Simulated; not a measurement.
# Direct or indirect: HfSeS sheet (P3m1)

```xyz
3
Lattice="3.7113 0.0000 0.0000 -5.5670 3.2141 0.0000 0.0000 0.0000 29.7946" Properties=species:S:1:pos:R:3 pbc="T T T"
Hf    0.0000    0.0000    9.3807
Se   -3.7113    2.1427   11.0082
S    -1.8557    1.0714    7.9901
```

Method: PBE, independent particles, without spin-orbit coupling, line width 0.15 eV (Gaussian). The band structure gives a fundamental gap of 0.84 eV. The spectrum of vertical transitions near the edge:

```json
{"E (eV)": "0.36", "absorbance (%), E ∥ xy": "0.00"}
{"E (eV)": "0.48", "absorbance (%), E ∥ xy": "0.00"}
{"E (eV)": "0.60", "absorbance (%), E ∥ xy": "0.00"}
{"E (eV)": "0.72", "absorbance (%), E ∥ xy": "0.00"}
{"E (eV)": "0.84", "absorbance (%), E ∥ xy": "0.00"}
{"E (eV)": "0.96", "absorbance (%), E ∥ xy": "0.00"}
{"E (eV)": "1.08", "absorbance (%), E ∥ xy": "0.00"}
{"E (eV)": "1.20", "absorbance (%), E ∥ xy": "0.00"}
{"E (eV)": "1.32", "absorbance (%), E ∥ xy": "0.01"}
{"E (eV)": "1.44", "absorbance (%), E ∥ xy": "0.14"}
{"E (eV)": "1.56", "absorbance (%), E ∥ xy": "0.96"}
{"E (eV)": "1.68", "absorbance (%), E ∥ xy": "2.78"}
{"E (eV)": "1.80", "absorbance (%), E ∥ xy": "5.14"}
{"E (eV)": "1.92", "absorbance (%), E ∥ xy": "10.20"}
{"E (eV)": "2.04", "absorbance (%), E ∥ xy": "17.01"}
{"E (eV)": "2.16", "absorbance (%), E ∥ xy": "19.35"}
{"E (eV)": "2.28", "absorbance (%), E ∥ xy": "15.93"}
{"E (eV)": "2.40", "absorbance (%), E ∥ xy": "11.57"}
{"E (eV)": "2.52", "absorbance (%), E ∥ xy": "8.66"}
{"E (eV)": "2.64", "absorbance (%), E ∥ xy": "6.74"}
{"E (eV)": "2.76", "absorbance (%), E ∥ xy": "5.44"}
{"E (eV)": "2.88", "absorbance (%), E ∥ xy": "4.50"}
```

Is the gap direct or indirect, and about where do vertical transitions set in?

Indirect, by the band path, whose least direct gap is 1.63 eV. The curves fit this: they stay near zero above 0.84 eV and rise only from about 1.6 eV, though a forbidden direct transition would look alike. Lines are broadened by 0.15 eV, which spreads the edge, and phonons, which would give weak absorption from the fundamental gap up, are left out.

Cells made by substitution are models, which may or may not match a known phase.

What the underlying runs cost (PBE, HfSeS, 3 atoms, k-mesh 12×12×1, cutoff 420 eV), all on 4 threads of Arm Neoverse V2, shared host:

| run | dense mesh | wall time |
| --- | --- | --- |
| cell relaxation | – | 20 s |
| SCF and bands | – | 10 s |
| SCF and optical response | 30×30×1 | 2.6 min |

[Logs are printed without paths, hosts, clocks, repeated set-up lines and the standing remarks that a program may print on its own settings, such as how far it seeks lower states.]
